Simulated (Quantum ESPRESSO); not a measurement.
# Band extrema and thermoelectric coefficients of ZnCdS2, part 2 of 7

Aim: where do the bands of ZnCdS2 have their extrema, how heavy are electrons and holes, and what Seebeck coefficient follows?

Quantum ESPRESSO 7.5; DFT LDA, scalar-relativistic, plane waves, GBRV ultrasoft pseudopotentials.

So far, gap on the ground-state mesh (eV): step 2 (a first look on a coarse mesh) 1.03.

**3. Relaxing the structure**

Gaps and masses hang on the geometry, which is therefore relaxed at this level first.

The input, relax.in:

```
&control
   calculation = 'vc-relax'
   prefix = 'x'
   outdir = './tmp'
   pseudo_dir = './pseudo'
   tprnfor = .true.
   tstress = .true.
   forc_conv_thr = 2.0d-05
   etot_conv_thr = 1.0d-07
   nstep = 40
/
&system
   ibrav = 0
   nat = 4
   ntyp = 3
   ecutwfc = 45.0
   ecutrho = 270.0
   occupations = 'fixed'
   nbnd = 24
/
&electrons
   conv_thr = 1.0d-11
   mixing_beta = 0.7
   electron_maxstep = 100
/
&ions
/
&cell
   press_conv_thr = 0.1
/
ATOMIC_SPECIES
 Zn     65.3800  Zn.upf
 Cd    112.4140  Cd.upf
 S      32.0600  S.upf
CELL_PARAMETERS angstrom
     4.010801817    0.000000000    0.000000000
    -2.005400909    3.473456263    0.000000000
     0.000000000    0.000000000    6.630601000
ATOMIC_POSITIONS crystal
 Zn     0.000000000   0.000000000   0.999764000
 Cd     0.333333333   0.666666667   0.505625000
 S      0.333333333   0.666666667   0.892013000
 S      0.000000000   0.000000000   0.354598000
K_POINTS automatic
 9 9 4 0 0 0
```

Command:

```bash
$ OMP_NUM_THREADS=1 mpirun -n 4 pw.x -nk 4 -in relax.in > relax.out
```

The program printed:

```text
[banner, memory and clock lines left out]
Program PWSCF v.7.5

     Message from routine setup:
     using ibrav=0 with symmetry is DISCOURAGED, use correct ibrav instead

     G-vector sticks info

     bravais-lattice index     =            0
     lattice parameter (alat)  =       7.5793  a.u.
     unit-cell volume          =     623.3652 (a.u.)^3
     number of atoms/cell      =            4
     number of atomic types    =            3
     number of electrons       =        44.00
     number of Kohn-Sham states=           24
     kinetic-energy cutoff     =      45.0000  Ry
     charge density cutoff     =     270.0000  Ry
     scf convergence threshold =      1.0E-11
     mixing beta               =       0.7000
     number of iterations used =            8  plain     mixing
     energy convergence thresh.=      1.0E-07
     force convergence thresh. =      2.0E-05
     press convergence thresh. =      1.0E-01
     Exchange-correlation=  SLA  PZ   NOGX NOGC
                           (   1   1   0   0   0   0   0)
     nstep                     =           40

     celldm(1)=   7.579317  celldm(2)=   0.000000  celldm(3)=   0.000000
     celldm(4)=   0.000000  celldm(5)=   0.000000  celldm(6)=   0.000000

     crystal axes: (cart. coord. in units of alat)
               a(1) = (   1.000000   0.000000   0.000000 )
               a(2) = (  -0.500000   0.866025   0.000000 )
               a(3) = (   0.000000   0.000000   1.653186 )

     reciprocal axes: (cart. coord. in units 2 pi/alat)
               b(1) = (  1.000000  0.577350 -0.000000 )
               b(2) = (  0.000000  1.154701  0.000000 )
               b(3) = (  0.000000 -0.000000  0.604893 )

     PseudoPot. # 1 for Zn read from file:
     ./pseudo/Zn.upf
     Pseudo is Ultrasoft, Zval = 20.0
     Using radial grid of  943 points,  6 beta functions with:
                l(1) =   0
                l(2) =   0
                l(3) =   1
                l(4) =   1
                l(5) =   2
                l(6) =   2
     Q(r) pseudized with  8 coefficients,  rinner =    1.100   1.100   1.100
                                                       1.100   1.100

     PseudoPot. # 2 for Cd read from file:
     ./pseudo/Cd.upf
     Pseudo is Ultrasoft + core correction, Zval = 12.0
     Using radial grid of  889 points,  6 beta functions with:
                l(1) =   0
                l(2) =   0
                l(3) =   1
                l(4) =   1
                l(5) =   2
                l(6) =   2
     Q(r) pseudized with  6 coefficients,  rinner =    1.000   1.000   1.000
                                                       1.000   1.000

     PseudoPot. # 3 for S  read from file:
     ./pseudo/S.upf
     Pseudo is Ultrasoft + core correction, Zval =  6.0
     Using radial grid of  907 points,  6 beta functions with:
                l(1) =   0
                l(2) =   0
                l(3) =   1
                l(4) =   1
[...]
Q(r) pseudized with  8 coefficients,  rinner =    1.300   1.300   1.300
                                                       1.300   1.300

     atomic species   valence    mass     pseudopotential
     Zn               20.00    65.38000     Zn( 1.00)
     Cd               12.00   112.41400     Cd( 1.00)
     S                 6.00    32.06000     S ( 1.00)

      6 Sym. Ops. (no inversion) found

   Cartesian axes

     site n.     atom                  positions (alat units)
         1        Zn     tau(   1) = (   0.0000000   0.0000000   1.6527957  )
         2        Cd     tau(   2) = (  -0.0000000   0.5773503   0.8358921  )
         3        S      tau(   3) = (  -0.0000000   0.5773503   1.4746633  )
         4        S      tau(   4) = (   0.0000000   0.0000000   0.5862164  )

     number of k points=    43
                       cart. coord. in units 2pi/alat
        k(    1) = (   0.0000000   0.0000000   0.0000000), wk =   0.0061728
        k(    2) = (   0.0000000   0.0000000   0.1512232), wk =   0.0123457
        k(    3) = (   0.0000000   0.0000000  -0.3024463), wk =   0.0061728
        k(    4) = (   0.0000000   0.1283001   0.0000000), wk =   0.0370370
        k(    5) = (   0.0000000   0.1283001   0.1512232), wk =   0.0370370
        k(    6) = (   0.0000000   0.1283001  -0.3024463), wk =   0.0370370
        k(    7) = (   0.0000000   0.2566001   0.0000000), wk =   0.0370370
        k(    8) = (   0.0000000   0.2566001   0.1512232), wk =   0.0370370
        k(    9) = (   0.0000000   0.2566001  -0.3024463), wk =   0.0370370
        k(   10) = (   0.0000000   0.3849002   0.0000000), wk =   0.0370370
        k(   11) = (   0.0000000   0.3849002   0.1512232), wk =   0.0370370
        k(   12) = (   0.0000000   0.3849002  -0.3024463), wk =   0.0370370
        k(   13) = (   0.0000000   0.5132002   0.0000000), wk =   0.0370370
        k(   14) = (   0.0000000   0.5132002   0.1512232), wk =   0.0370370
        k(   15) = (   0.0000000   0.5132002  -0.3024463), wk =   0.0370370
        k(   16) = (   0.1111111   0.1924501   0.0000000), wk =   0.0370370
[...]
Dense  grid:    46709 G-vectors     FFT dimensions: (  40,  40,  72)

     Smooth grid:    25385 G-vectors     FFT dimensions: (  36,  36,  54)

     Initial potential from superposition of free atoms

     starting charge      43.4998, renormalised to      44.0000

     negative rho (up, down):  1.922E-02 0.000E+00
     Starting wfcs are   30 randomized atomic wfcs

     per-process dynamical memory:    75.9 Mb

     Self-consistent Calculation

     iteration #  1     ecut=    45.00 Ry     beta= 0.70
     Davidson diagonalization with overlap
     ethr =  1.00E-02,  avg # of iterations =  2.1

     negative rho (up, down):  1.957E-02 0.000E+00

     total energy              =    -623.21859971 Ry
     estimated scf accuracy    <       1.40250979 Ry

     iteration #  2     ecut=    45.00 Ry     beta= 0.70
     Davidson diagonalization with overlap
     ethr =  3.19E-03,  avg # of iterations =  3.5

     negative rho (up, down):  1.942E-02 0.000E+00

     total energy              =    -623.68632333 Ry
     estimated scf accuracy    <       2.81972911 Ry

     iteration #  3     ecut=    45.00 Ry     beta= 0.70
     Davidson diagonalization with overlap
     ethr =  3.19E-03,  avg # of iterations =  2.0

     negative rho (up, down):  1.958E-02 0.000E+00

     total energy              =    -624.10956600 Ry
     estimated scf accuracy    <       0.07056720 Ry

     iteration #  4     ecut=    45.00 Ry     beta= 0.70
     Davidson diagonalization with overlap
     ethr =  1.60E-04,  avg # of iterations =  4.7

[...]
k(   36) = (   0.3441525   0.5960895  -0.3103667), wk =   0.0123457
        k(   37) = (  -0.0000000  -0.1324643   0.1551834), wk =   0.0370370
        k(   38) = (  -0.0000000  -0.2649287   0.1551834), wk =   0.0370370
        k(   39) = (  -0.0000000  -0.3973930   0.1551834), wk =   0.0370370
        k(   40) = (  -0.0000000  -0.5298574   0.1551834), wk =   0.0370370
        k(   41) = (  -0.1147175  -0.3311609   0.1551834), wk =   0.0740741
        k(   42) = (  -0.1147175  -0.4636252   0.1551834), wk =   0.0740741
        k(   43) = (  -0.2294350  -0.5298574   0.1551834), wk =   0.0740741

     Dense  grid:    42645 G-vectors     FFT dimensions: (  40,  40,  64)

     Smooth grid:    23297 G-vectors     FFT dimensions: (  32,  32,  54)

     Initial potential from superposition of free atoms

     starting charge      43.4998, renormalised to      44.0000

[...]
Starting wfcs are   30 randomized atomic wfcs

     per-process dynamical memory:    81.0 Mb

     Self-consistent Calculation

[...]
c_bands:  1 eigenvalues not converged
     c_bands:  1 eigenvalues not converged
     c_bands:  1 eigenvalues not converged
     c_bands:  1 eigenvalues not converged
     c_bands:  1 eigenvalues not converged
     c_bands:  1 eigenvalues not converged
[...]
total energy              =    -624.13939986 Ry
[...]
iteration # 13     ecut=    45.00 Ry     beta= 0.70
     Davidson diagonalization with overlap
     ethr =  8.44E-12,  avg # of iterations =  5.7

[...]
total energy              =    -624.13939986 Ry
     estimated scf accuracy    <          6.6E-09 Ry

     iteration # 14     ecut=    45.00 Ry     beta= 0.70
     Davidson diagonalization with overlap
     ethr =  8.44E-12,  avg # of iterations =  2.0

[...]
total energy              =    -624.13939986 Ry
     estimated scf accuracy    <          2.1E-10 Ry

     iteration # 15     ecut=    45.00 Ry     beta= 0.70
     Davidson diagonalization with overlap
     ethr =  4.80E-13,  avg # of iterations =  7.6

     negative rho (up, down):  2.003E-02 0.000E+00

     total energy              =    -624.13939986 Ry
     estimated scf accuracy    <          2.2E-10 Ry

     iteration # 16     ecut=    45.00 Ry     beta= 0.70
     Davidson diagonalization with overlap
     ethr =  4.80E-13,  avg # of iterations =  2.0

     negative rho (up, down):  2.003E-02 0.000E+00

     total energy              =    -624.13939986 Ry
     estimated scf accuracy    <          8.3E-12 Ry

     iteration # 17     ecut=    45.00 Ry     beta= 0.70
     Davidson diagonalization with overlap
     ethr =  1.00E-13,  avg # of iterations =  4.6

     negative rho (up, down):  2.003E-02 0.000E+00

     total energy              =    -624.13939986 Ry
     estimated scf accuracy    <          4.3E-13 Ry

     iteration # 18     ecut=    45.00 Ry     beta= 0.70
     Davidson diagonalization with overlap
     ethr =  1.00E-13,  avg # of iterations =  1.1

     negative rho (up, down):  2.003E-02 0.000E+00

     total energy              =    -624.13939986 Ry
     estimated scf accuracy    <          3.1E-13 Ry

     iteration # 19     ecut=    45.00 Ry     beta= 0.70
     Davidson diagonalization with overlap
     ethr =  1.00E-13,  avg # of iterations =  1.0

     negative rho (up, down):  2.003E-02 0.000E+00

     total energy              =    -624.13939986 Ry
     estimated scf accuracy    <          1.7E-13 Ry

     iteration # 20     ecut=    45.00 Ry     beta= 0.70
     Davidson diagonalization with overlap
     ethr =  1.00E-13,  avg # of iterations =  1.0

     negative rho (up, down):  2.003E-02 0.000E+00

     End of self-consistent calculation

[...]
k =-0.0000-0.0000-0.3104 (  2894 PWs)   bands (ev):

[...]
k = 0.0000 0.5299-0.3104 (  2912 PWs)   bands (ev):

[...]
k = 0.1147 0.1987-0.3104 (  2900 PWs)   bands (ev):

[...]
k = 0.1147 0.3312-0.3104 (  2900 PWs)   bands (ev):

[...]
k = 0.1147 0.4636-0.3104 (  2906 PWs)   bands (ev):

[...]
k = 0.1147 0.5961 0.0000 (  2914 PWs)   bands (ev):

[...]
k = 0.1147 0.5961 0.1552 (  2903 PWs)   bands (ev):

[...]
k = 0.1147 0.5961-0.3104 (  2906 PWs)   bands (ev):

[...]
k = 0.2294 0.3974 0.0000 (  2902 PWs)   bands (ev):

[...]
k = 0.2294 0.3974 0.1552 (  2907 PWs)   bands (ev):

[...]
k = 0.2294 0.3974-0.3104 (  2912 PWs)   bands (ev):

[...]
k = 0.2294 0.5299 0.0000 (  2915 PWs)   bands (ev):

[...]
k = 0.2294 0.5299 0.1552 (  2914 PWs)   bands (ev):

[...]
k = 0.2294 0.5299-0.3104 (  2916 PWs)   bands (ev):

[...]
k = 0.3442 0.5961 0.0000 (  2892 PWs)   bands (ev):

[...]
k = 0.3442 0.5961 0.1552 (  2898 PWs)   bands (ev):

[...]
k = 0.3442 0.5961-0.3104 (  2940 PWs)   bands (ev):

[...]
k =-0.0000-0.1325 0.1552 (  2894 PWs)   bands (ev):

[...]
k =-0.0000-0.2649 0.1552 (  2898 PWs)   bands (ev):

[...]
k =-0.0000-0.3974 0.1552 (  2905 PWs)   bands (ev):

[...]
k =-0.0000-0.5299 0.1552 (  2911 PWs)   bands (ev):

[...]
k =-0.1147-0.3312 0.1552 (  2903 PWs)   bands (ev):

[...]
-0.9906  -0.8416  -0.7737   0.0785   0.1178   0.2105   0.4154   0.4458
     2.2063   3.3800   4.0823   4.6084   5.5884   5.8038   9.9098  11.2042

          k =-0.1147-0.4636 0.1552 (  2909 PWs)   bands (ev):

  -117.7348 -72.3688 -72.3673 -72.3671  -5.8023  -5.5279  -1.1725  -1.1036
    -0.9032  -0.7703  -0.6732   0.1442   0.1727   0.2692   0.4310   0.5397
     1.7714   2.7144   3.8572   4.2449   5.2179   5.4944   9.8858  10.9807

          k =-0.2294-0.5299 0.1552 (  2914 PWs)   bands (ev):

  -117.7348 -72.3688 -72.3673 -72.3672  -5.6602  -5.5145  -1.1858  -1.0114
    -0.8983  -0.7970  -0.5468   0.1635   0.2428   0.3246   0.4279   0.6388
     1.7062   2.4470   3.3279   4.3137   4.6507   5.1103  10.5892  11.5714

     highest occupied, lowest unoccupied level (ev):     6.6996    7.9660

!    total energy              =    -624.13939986 Ry
     estimated scf accuracy    <          9.8E-14 Ry

     The total energy is the sum of the following terms:
     one-electron contribution =    -517.23928585 Ry
     hartree contribution      =     279.04551718 Ry
     xc contribution           =     -97.45402034 Ry
     ewald contribution        =    -288.49161085 Ry

     convergence has been achieved in  20 iterations

     negative rho (up, down):  2.003E-02 0.000E+00

     Forces acting on atoms (cartesian axes, Ry/au):

     atom    1 type  1   force =    -0.00000000   -0.00000000   -0.00000436
     atom    2 type  2   force =     0.00000000    0.00000000    0.00000244
     atom    3 type  3   force =     0.00000000    0.00000000   -0.00000839
     atom    4 type  3   force =     0.00000000    0.00000000    0.00001030

     Total force =     0.000014     Total SCF correction =     0.000003
     SCF correction compared to forces is large: reduce conv_thr to get better values

     Computing stress (Cartesian axis) and pressure

     negative rho (up, down):  2.003E-02 0.000E+00
          total   stress  (Ry/bohr**3)                   (kbar)     P=        1.24
   0.00000862   0.00000000   0.00000000            1.27        0.00        0.00
   0.00000000   0.00000862   0.00000000            0.00        1.27        0.00
   0.00000000   0.00000000   0.00000815            0.00        0.00        1.20

     XML data file, charge density, pseudopotentials, collected wavefunctions
```

Elapsed: 3.6 min, on 4 MPI ranks of Intel Xeon Platinum 8488C (Sapphire Rapids), shared host; peak memory 0.13 GiB; 15 min of CPU time.

The steps of the relaxation:

| step | energy less that of the first step (eV) | largest force (eV/Å) | volume (Å³) |
| --- | --- | --- | --- |
| 1 | 0.0000 | 0.0568 | 92.37 |
| 2 | -0.0745 | 0.0201 | 89.84 |
| 3 | -0.1364 | 0.0744 | 86.07 |
| 4 | -0.1423 | 0.0971 | 84.44 |
| 5 | -0.1428 | 0.0827 | 84.54 |
| 6 | -0.1433 | 0.0630 | 84.57 |
| 7 | -0.1437 | 0.0346 | 84.55 |
| 8 | -0.1439 | 0.0187 | 84.48 |
| 9 | -0.1439 | 0.0174 | 84.46 |
| 10 | -0.1440 | 0.0146 | 84.45 |
| 11 | -0.1440 | 0.0107 | 84.44 |
| 12 | -0.1440 | 0.0051 | 84.43 |
| 13 | -0.1440 | 0.0015 | 84.44 |
| 14 | -0.1440 | 0.0010 | 84.44 |
| 15 | -0.1440 | 0.0003 | 84.45 |
| 16 | -0.1335 | 0.0003 | 84.45 |

| conventional cell, symmetrised | before | after | change |
| --- | --- | --- | --- |
| a (Å) | 4.011 | 3.885 | -3.1 % |
| b (Å) | 4.011 | 3.885 | -3.1 % |
| c (Å) | 6.631 | 6.461 | -2.6 % |
| volume (Å³/atom) | 23.09 | 21.11 | -8.6 % |

The atoms that moved most (Å, as changes of fractional coordinates times the final cell):

| atom | dx | dy | dz | length |
| --- | --- | --- | --- | --- |
| Cd2 | 0.000 | 0.000 | 0.016 | 0.016 |
| S4 | 0.000 | 0.000 | -0.011 | 0.011 |
| Zn1 | 0.000 | 0.000 | -0.005 | 0.005 |

Final coordinates:

```xyz
4
Lattice="3.8847 0.0000 0.0000 -1.9424 3.3643 0.0000 0.0000 0.0000 6.4614" Properties=species:S:1:pos:R:3 pbc="T T T"
Zn    0.0000    0.0000    6.4548
Cd    0.0000    2.2428    3.2831
S     0.0000    2.2428    5.7635
S     0.0000    0.0000    2.2803
```

Numbers from this step:

* free energy: -8491.8491 eV
* energy per atom: -2122.9623 eV
* volume per atom: 21.11 Å³
* pressure: 0.1247 GPa
* gap on the ground-state mesh: 1.266 eV

The relaxation ends with a largest force of 2.6e-4 eV/Å.

(Part 2 of 7 ends here.)

[Launcher and loader lines and one remark on files are left out of these logs.]

[Logs are printed without paths, hosts, clocks, repeated set-up lines and the standing remarks that a program may print on its own settings, such as how far it seeks lower states.]

[Hosts, paths, dates, database ids (printed as entryN), source tags and the programs' standing remarks are cut or masked in the printed files.]
